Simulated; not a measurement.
# Charge state +1 of V_Ga in GaP (F-43m)

Aim: the structure, spin and electronic states of V_Ga in GaP (F-43m) with charge +1. The model is a cell of 54 host atoms with 1 Ga taken out.

Calculated with an electronic-structure code; plane-wave PAW DFT, r2SCAN and HSE06; relaxation and single points of a defect supercell at fixed charge in a uniform background.

## 1. Starting point

The cell holds 53 atoms: 26 Ga and 27 P. Its edges and angles: a = 11.565 Å, b = 11.565 Å, c = 11.565 Å, α = 60.0°, β = 60.0°, γ = 60.0°. It derives from GaP (space group F-43m). Nearest the centre at fractional (0.667, 0.333, 0.667): P28 at 2.36 Å, P24 at 2.36 Å, P40 at 2.36 Å, P22 at 2.36 Å, Ga41 at 3.85 Å, Ga37 at 3.85 Å, Ga43 at 3.85 Å, Ga5 at 3.85 Å. The cell carries charge +1.

Coordinates:

```xyz
53
Lattice="0.0000 8.1774 8.1774 8.1774 0.0000 8.1774 8.1774 8.1774 0.0000" Properties=species:S:1:pos:R:3 pbc="T T T"
Ga    0.0000    0.0000    0.0000
P     4.0887    4.0887    4.0887
Ga    2.7258    2.7258    0.0000
P     6.8145    6.8145    4.0887
Ga    5.4517    5.4517    0.0000
P     9.5404    9.5404    4.0887
Ga    2.7258    0.0000    2.7258
P     6.8145    4.0887    6.8145
Ga    5.4516    2.7258    2.7258
P     9.5403    6.8145    6.8145
Ga    8.1774    5.4517    2.7258
P    12.2662    9.5404    6.8145
Ga    5.4517    0.0000    5.4517
P     9.5404    4.0887    9.5404
Ga    8.1774    2.7258    5.4517
P    12.2662    6.8145    9.5404
Ga   10.9033    5.4517    5.4517
P    14.9920    9.5404    9.5404
Ga    0.0000    2.7258    2.7258
P     4.0887    6.8145    6.8145
Ga    2.7258    5.4516    2.7258
P     6.8145    9.5403    6.8145
Ga    5.4517    8.1774    2.7258
P     9.5404   12.2662    6.8145
Ga    2.7258    2.7258    5.4516
P     6.8145    6.8145    9.5403
Ga    5.4516    5.4516    5.4516
P     9.5403    9.5403    9.5403
Ga    8.1774    8.1774    5.4516
P    12.2662   12.2662    9.5403
Ga    5.4517    2.7258    8.1774
P     9.5404    6.8145   12.2662
Ga    8.1774    5.4516    8.1774
P    12.2662    9.5403   12.2662
Ga   10.9033    8.1774    8.1774
P    14.9920   12.2662   12.2662
Ga    0.0000    5.4517    5.4517
P     4.0887    9.5404    9.5404
Ga    2.7258    8.1774    5.4517
P     6.8145   12.2662    9.5404
Ga    5.4517   10.9033    5.4517
P     9.5404   14.9920    9.5404
Ga    2.7258    5.4517    8.1774
P     6.8145    9.5404   12.2662
Ga    5.4516    8.1774    8.1774
P     9.5403   12.2662   12.2662
P    12.2662   14.9920   12.2662
Ga    5.4517    5.4517   10.9033
P     9.5404    9.5404   14.9920
Ga    8.1774    8.1774   10.9033
P    12.2662   12.2662   14.9920
Ga   10.9033   10.9033   10.9033
P    14.9920   14.9920   14.9920
```

Known beforehand: the electronic dielectric constant, 10.68, and the static one, 12.72, computed on the host (DFPT, PBEsol).

The cell's shortest repeat is 11.6 Å.

## 2. Geometry, r2SCAN

Each atom starts 0.05 Å or so off its site in a random direction: a symmetric start keeps its symmetry, and would miss off-centre moves and Jahn–Teller distortions. Forces are taken on a 2×2×2 shifted mesh. The cell holds 1 electron fewer than the neutral one, with a uniform background that keeps it neutral on the whole.

qp1.relax/input.yaml

```yaml
crystal:
  lattice:
    - [0.0, 2.7258125, 2.7258125]
    - [2.7258125, 0.0, 2.7258125]
    - [2.7258125, 2.7258125, 0.0]
  atoms:
    - { symbol: Ga, position: [0.0, 0.0, 0.0] }
    - { symbol: P, position: [0.75, 0.75, 0.75] }
  supercell: [3, 3, 3]
  defects: [{ vacancy: 46 }]
total_charge: 1
basis:
  ecutwfc: 500
  xc_grid: 2
hamiltonian:
  xc: r2scan
  pseudopotentials: { kind: paw, paw: { folder: soft_1 } }
kpoints:
  mp_grid: { grid: [2, 2, 2], shift: [0.5, 0.5, 0.5] }
scf:
  occupations: { method: fixed }
  max_iter: 60
output:
  forces: true
  charged_corrections:
    epsilon: 10.68
    static_epsilon: 12.72
    defect_position: [0.666667, 0.333333, 0.666667]
relax:
  f_tol: 0.02
  max_steps: 60
  random_displacement: { amplitude: 0.05, seed: 2690 }
checkpoint:
  write: "../qp1.relax.run"
  compress: false
  write_wavefunctions: true
  write_every: 100000
```

On the command line:

```console
> dft run input.yaml --threads 32 --pin off --max-ram 84787MiB --backend cuda --events-out ev --progress --plain --runs-dir out --max-vram 78GiB
```

Numbers of over 12 decimals in the logs are rounded to 6 here.

Output:

```text
[... repeated set-up lines and file paths are left out, and long positions are rounded to six places ...]
Engine: dft, aarch64-unknown-linux-gnu
Pseudopotentials: kind: paw
Pseudopotential: Ga, paw, valence charge 13, recommended cutoff 500 eV (meta_gga), soft_1/Ga.paw
Pseudopotential: P, paw, valence charge 5, recommended cutoff 500 eV (meta_gga), soft_1/P.paw
Functional definition: r2SCAN
  parameter k0 = 0.174
  parameter k1 = 0.065
  parameter a1 = 4.9479
  exchange = r2scan_x(k0 = k0, k1 = k1, a1 = a1)
  correlation = r2scan_c
[...]
Crystal: 53 atoms, lattice volume = 1093.658 Å³
Basis set: ecut = 500 eV, 27725 PW (Γ), exchange–correlation on 180×180×180 points (8 copies of the dense FFT grid, shifted against one another)
Bands: 289, of which v1, the nominal top of the filled ones, is band 236 counted from 1 (235 counted from 0)
Symmetry: 1 space group operations
k-points: 4 of 8 (time reversal used)
Non-local potential: Ga, projectors of the file, l = 0: 2, l = 1: 2, l = 2: 3, l = 3: 1
Non-local potential: P, projectors of the file, l = 0: 2, l = 1: 2, l = 2: 1
PAW form: soft (Blöchl's): semilocal exchange-correlation on the pseudo side does not see the compensation charge
PAW frozen core: Ga, regenerated for the run's functional (the file was generated under x = pbe(κ = 0.804, μ = 0.219515), c = pbe(β = 0.066725))
PAW frozen core: P, regenerated for the run's functional (the file was generated under x = pbe(κ = 0.804, μ = 0.219515), c = pbe(β = 0.066725))
PAW one-centre angular grid: Ga, 590 points (default); XC on 160 Gauss nodes
PAW one-centre angular grid: P, 302 points (default); XC on 160 Gauss nodes
Initial density: superposition of atomic densities (chi_scale 0.1, normalization cell, long waves kept (reshape's long-wave potential 0.06 eV rms))
Initial wavefunctions: pseudopotential atomic-orbital guess
[...]
Functional: x = r2scan, c = r2scan; τ floored in thin density (d = 2e-4 eV/Å³)
SCF iter   1: F=—  HF=-119075.309492 eV  |Δ(HF+E_count)|=         —  Δρ=5.33e-2  dr2=2.02e1  dr2_τ=4.02e-1  Hψ=3514
preconditioner: auto → Resta (q_TF=auto, 2.372 Å⁻¹)  ε∞=3.8  [insulator: Δε(μ)=0.200 eV  Ē_g=14.663 eV  n_scr=258 (ndim 8)  ℏωp=24.4 eV  f_vac=0.000  ε∞_Penn≈3.8]
SCF iter   2: F=—  HF=-119073.975523 eV  |Δ(HF+E_count)|=    1.33e0  Δρ=2.81e-2  dr2=5.68e0  dr2_τ=3.72e-2  Hψ=1663
[...]
SCF iter  10: F=-119074.028496 eV  HF=-119074.028497 eV  |Δ(HF+E_count)|=   4.15e-6  Δρ=9.95e-6  dr2=1.80e-6  dr2_τ=2.93e-8  Hψ=3386
SCF 1 converged in 10 iterations: F = -119074.028496 eV  dr2 = 1.80e-6
  greatest PAW one-centre occupation: 0.993 electrons in one spin orbital (limit 2), on the Ga atom at site 0 (counted from 0), in its partial waves of l = 2
relax step   1: F+E_penalty+E_count = -119074.02849625 eV  Δ(F+E_penalty+E_count) = +0.000e0 eV  max|allowed force component| = 9.907e-1 eV/Å  Δτ_max = 0.0000 Å  (10 SCF iters, dr2 threshold 1.00e-5 eV, accepted)
[... the SCF cycles and remarks between the steps are left out from here to the last step ...]
relax step   2: F+E_penalty+E_count = -119074.67845677 eV  Δ(F+E_penalty+E_count) = -6.500e-1 eV  max|allowed force component| = 3.288e-1 eV/Å  Δτ_max = 0.0632 Å  (6 SCF iters, dr2 threshold 6.13e-5 eV, accepted)
relax step   3: F+E_penalty+E_count = -119074.76282899 eV  Δ(F+E_penalty+E_count) = -8.437e-2 eV  max|allowed force component| = 2.636e-2 eV/Å  Δτ_max = 0.0466 Å  (7 SCF iters, dr2 threshold 6.76e-6 eV, accepted)
relax step   4: F+E_penalty+E_count = -119074.76300769 eV  Δ(F+E_penalty+E_count) = -1.787e-4 eV  max|allowed force component| = 2.288e-2 eV/Å  Δτ_max = 0.0319 Å  (7 SCF iters, accepted)
[...]
SCF iter   1: F=—  HF=-119074.760244 eV  |Δ(HF+E_count)|=         —  Δρ=4.45e-4  dr2=9.39e-4  dr2_τ=1.13e-3  Hψ=2765
[...]
SCF iter   7: F=-119074.763618 eV  HF=-119074.763618 eV  |Δ(HF+E_count)|=   2.68e-9  Δρ=8.24e-7  dr2=1.18e-8  dr2_τ=2.88e-10  Hψ=3504
SCF 5 converged in 7 iterations: F = -119074.763618 eV  dr2 = 1.18e-8
relax step   5: F+E_penalty+E_count = -119074.76361777 eV  Δ(F+E_penalty+E_count) = -6.101e-4 eV  max|allowed force component| = 6.349e-3 eV/Å  Δτ_max = 0.0164 Å  (7 SCF iters, accepted)
[...]
NSCF: frozen V_eff on 4 k-points
the band table was solved once a step of the walk had ended and its energy, with any forces and stress, was formed, with the checks that follow a solve (5730 applications of the Hamiltonian). They found nothing against the state; [...]
[...]
iter 1 solved again at ethr=2.57e-12 eV; its pass at ethr=3.10e-3 eV (dr2=1.21e-8 eV) is discarded
SCF iter   1: F=—  HF=-119074.763618 eV  |Δ(HF+E_count)|=         —  Δρ=8.26e-7  dr2=1.18e-8  dr2_τ=2.89e-10  Hψ=4160
[...]
SCF iter   2: F=-119074.763618 eV  HF=-119074.763618 eV  |Δ(HF+E_count)|=   5.53e-9  Δρ=5.06e-7  dr2=3.17e-9  dr2_τ=6.10e-11  Hψ=2930
SCF 6 converged in 2 iterations: F = -119074.763618 eV  dr2 = 3.17e-9
[...]
NSCF: frozen V_eff on 4 k-points
the band table was solved once a step of the walk had ended and its energy, with any forces and stress, was formed, with the checks that follow a solve (4177 applications of the Hamiltonian). They found nothing against the state; [...]
SCF converged after 2 iterations
Free energy (F): -119074.763618 eV
Harris-Foulkes:  -119074.763618 eV  (|F-HF|=2.91e-9)
Internal energy: -119074.763618 eV  (E = F + TS)
E sigma→0 (E₀):  -119074.763618 eV
Fermi energy:    6.310994 eV
--- Per-component energies (eV) ---
  E_band       = -1879.769081
  E_kinetic    = 4723.119956
  E_local      = -44892.436885  (includes V_loc(G=0)·N_el)
  E_nonlocal   = -1506.071164
  E_hartree    = 27040.163545
  E_xc         = -3318.762308
  E_vxc        = -3242.103876  (∫ρ·V_xc dr)
  E_paw        = -67463.002260  (= ΣΔE_a)
  E_vpaw       = -11198.438024  (= ΣTr[D̂ρ^β])
  E_aug_tail   = 0.000792  (compensation charges beyond the density's cutoff)
  E_vtau       = 155.833018  (kinetic-family band-sum trace: ∫τ·v_τ [+ j·A + Jᵃ·Aᵃ] dr)
  E_ewald      = -33638.342853
  E_core_change = -19.432439  (= ΣΔE_core)
  E_smearing   = -0.000000  (= −TS)
  E_closure    = 0.000000  (closes the sum)
  E_deformation_potential = 13.184828  (in the stress; not in F)
  Σ components = -119074.763618   (vs F -119074.763618, Δ=0.00e0)
--- Forces (eV/Å), atoms counted from 1 ---
  atom   1  Ga     0.00055092    -0.00160821     0.00054975
  atom   2  P     -0.00050599     0.00098135     0.00156029
  [... 2 atoms left out ...]
  atom   5  Ga    -0.00081557     0.00116542    -0.00158374
  [... 1 atom left out ...]
  [... 47 more lines of this table ...]
  max |Σ_I F_I| component: 3.29e-4 eV/Å
--- Charged-cell corrections in eV (Makov–Payne, q = +1.000 e, ε = 12.720) ---
  F (periodic)     = -119074.763618  (uncorrected; the corrections below are reported, never added to it)
  E_corr1          = +0.158677  (monopole, q²α_M/2εL)
  F Makov-Payne    = -119074.604941  (F + E_corr1; no measured alignment; for a localised charge, not one spread in a band: unchecked)
  no potential alignment in this run, which stands beside a crystal: run the host's input off dft write-host-input, and read the two finished runs by dft place-levels (neither reads a slab, a wire or a sheet, whose cell leaves a vacuum)
--- Band table (eV) ---
  k-point 0: bands = ["-8.5009", "-8.5009", "-8.4884", "-8.4834", "-8.4833", "-8.4782", "-8.4621", "-8.4621", "-8.4577", "-8.4571", [... rest cut ...]
  k-point 1: bands = ["-8.5036", "-8.5012", "-8.4875", "-8.4845", "-8.4837", "-8.4795", "-8.4627", "-8.4625", "-8.4574", "-8.4568", [... rest cut ...]
--- Relaxed structure (5 steps of the walk, 5 accepted, 0 SCFs on fresh bases) ---
  F+E_penalty+E_count = -119074.76361777 eV   max|allowed force component| = 6.349e-3 eV/Å
  atoms:
    - { symbol: Ga, position: [-0.000476, 0.000288, -9.728501756658235e-6] }
    - { symbol: P, position: [0.250134, 0.249646, 0.250657] }
    [... 2 atoms left out ...]
    - { symbol: Ga, position: [-0.003757, 0.002376, 0.667602] }
    [... 1 atom left out ...]
  [... 47 more lines of this table ...]
```

It took 10 s on 1 × NVIDIA GB200 with 32 threads of Arm Neoverse V2, shared host; peak memory 3 GiB; 35 s of CPU time.

Relaxation path:

| step | energy less that of the first step (eV) | largest force component (eV/Å) |
| --- | --- | --- |
| 1 | 0.0000 | 0.9907 |
| 2 | -0.6500 | 0.3288 |
| 3 | -0.7343 | 0.0264 |
| 4 | -0.7345 | 0.0229 |
| 5 | -0.7351 | 0.0063 |

The atoms that moved most (Å, from the sites as typed, ahead of the random displacement, the mean shift of all atoms taken out):

| atom | dx | dy | dz | length |
| --- | --- | --- | --- | --- |
| Ga11 | 0.011 | -0.024 | -0.024 | 0.036 |
| Ga43 | -0.024 | -0.024 | 0.012 | 0.036 |
| Ga37 | -0.009 | -0.023 | 0.026 | 0.035 |
| Ga52 | -0.024 | 0.012 | -0.024 | 0.035 |
| Ga5 | 0.025 | -0.023 | -0.009 | 0.035 |
| Ga9 | 0.025 | -0.009 | -0.023 | 0.035 |
| Ga50 | -0.009 | 0.025 | -0.022 | 0.035 |
| Ga25 | -0.022 | -0.009 | 0.025 | 0.035 |

The largest force component ends at 0.0063 eV/Å, within the tolerance of 0.02 eV/Å. The energy fell by 0.74 eV, counted from the randomly displaced start.

The atoms nearest to the centre after the run:

| atom | distance (Å) |
| --- | --- |
| P40 | 2.332 |
| P28 | 2.337 |
| P24 | 2.337 |
| P22 | 2.389 |
| Ga9 | 3.818 |
| Ga11 | 3.819 |
| Ga5 | 3.819 |
| Ga50 | 3.820 |
| Ga52 | 3.821 |
| Ga37 | 3.822 |
| Ga43 | 3.822 |
| Ga35 | 3.823 |
| Ga25 | 3.824 |
| Ga45 | 3.834 |
| Ga41 | 3.836 |
| Ga29 | 3.837 |

## 3. Single point on the relaxed structure

This run also reports how far each state near the gap is spread.

qp1.semi/input.yaml

```yaml
crystal:
  checkpoint: "../qp1.relax.run"
  host: checkpoint
total_charge: 1
basis:
  ecutwfc: 500
  xc_grid: 2
hamiltonian:
  xc: r2scan
  pseudopotentials: { kind: paw, paw: { folder: soft_1 } }
kpoints:
  mp_grid: { grid: [2, 2, 2], shift: [0.5, 0.5, 0.5] }
scf:
  occupations: { method: fermi_dirac, width: 0.01 }
  max_iter: 60
output:
  forces: true
  charged_corrections:
    epsilon: 10.68
    static_epsilon: 12.72
    defect_position: [0.666667, 0.333333, 0.666667]
  eigenvalues: true
  eigenstates: { localisation: true }
checkpoint:
  read: "../qp1.relax.run"
  write: "../qp1.semi.run"
  compress: false
  write_wavefunctions: false
  write_every: 100000
```

Output:

```text
[...]
crystal.checkpoint: the structure is that of <dir>, a `relax` run, at its step 5: its result, under r2scan at a charge of 1 e; 53 atoms read, 0 with a starting moment; crystal.structure_sha256 for this input is
[...]
device memory: the entry about to start is reckoned to put 14.1 GiB on a device that reports 146.0 GiB free (of which the cap on the GPU budget leaves the run 78.0 GiB)
GPU FFT provider: cuFFT
GPU libraries: cuBLAS 13.8.1, cuFFT 12.4.0, cuSOLVER 12.3.2
GPU matrix products: emulated (plane waves: as basis.precision tells), large ones in fixed point in workspaces of 1.00 GiB
Crystal: 53 atoms, lattice volume = 1093.658 Å³
Basis set: ecut = 500 eV, 27725 PW (Γ), exchange–correlation on 180×180×180 points (8 copies of the dense FFT grid, shifted against one another)
Bands: 289, of which v1, the nominal top of the filled ones, is band 236 counted from 1 (235 counted from 0)
Symmetry: 1 space group operations
[...]
k-points: 4 of 8 (time reversal used)
[...]
Stability of the state it starts from, as read at its close in the unpolarized treatment: not read negative (Ritz values of 1 − χ₀K, real part plus size of imaginary part, from 0.99 to 1.2, by its mixing steps under no symmetry)
[...]
GPU buffer pool allocated for 729000 grid points (all kernels)
GPU transforms: local potential and band sums: pruned to the plane-wave sphere, on 90×90×90
[...]
SCF iter   2: F=-119074.763618 eV  HF=-119074.763618 eV  |Δ(HF+E_count)|=   2.66e-9  Δρ=3.37e-7  dr2=1.34e-9  dr2_τ=1.48e-11  Hψ=2170
SCF 1 converged in 2 iterations: F = -119074.763618 eV  dr2 = 1.34e-9
[...]
SCF converged after 2 iterations
Free energy (F): -119074.763618 eV
[...]
Internal energy: -119074.763615 eV  (E = F + TS)
E sigma→0 (E₀):  -119074.763616 eV
Entropy (-TS):   -0.000003 eV (-0.000 meV/atom)
Fermi energy:    6.416426 eV
[...]
--- Forces (eV/Å), atoms counted from 1 ---
  atom   1  Ga     0.00055065    -0.00160950     0.00054979
  atom   2  P     -0.00050528     0.00098025     0.00155852
  [... 2 atoms left out ...]
  atom   5  Ga    -0.00081957     0.00116864    -0.00158239
  [... 1 atom left out ...]
  [... 47 more lines of this table ...]
  max |Σ_I F_I| component: 3.30e-4 eV/Å
--- Charged-cell corrections in eV (Makov–Payne, q = +1.000 e, ε = 10.680 of the electrons, 12.720 with the ions) ---
[...]
E_corr1          = +0.188986  (monopole, q²α_M/2εL)
  F Makov-Payne    = n/a  (the rows are of the electrons' constant alone; dft place-levels tells what screens the charge)
[...]
--- Band table (eV) ---
[...]
```

The job ended after 3.6 s (1 × NVIDIA GB200 with 32 threads; peak memory 2 GiB; 26 s of CPU time).

(Continued in part 2 of 2.)

[Logs are printed without paths, hosts, clocks, repeated set-up lines and the standing remarks that a program may print on its own settings, such as how far it seeks lower states.]

[Hosts, paths, dates, database ids (printed as entryN), source tags and the programs' standing remarks are cut or masked in the printed files.]

[A defect's name tells the site on which it was built; relaxed atoms can leave that site.]

[For some hosts the program warned that the k-mesh of the response run may be too coarse for force constants and the static dielectric constant; such warnings are not shown here.]
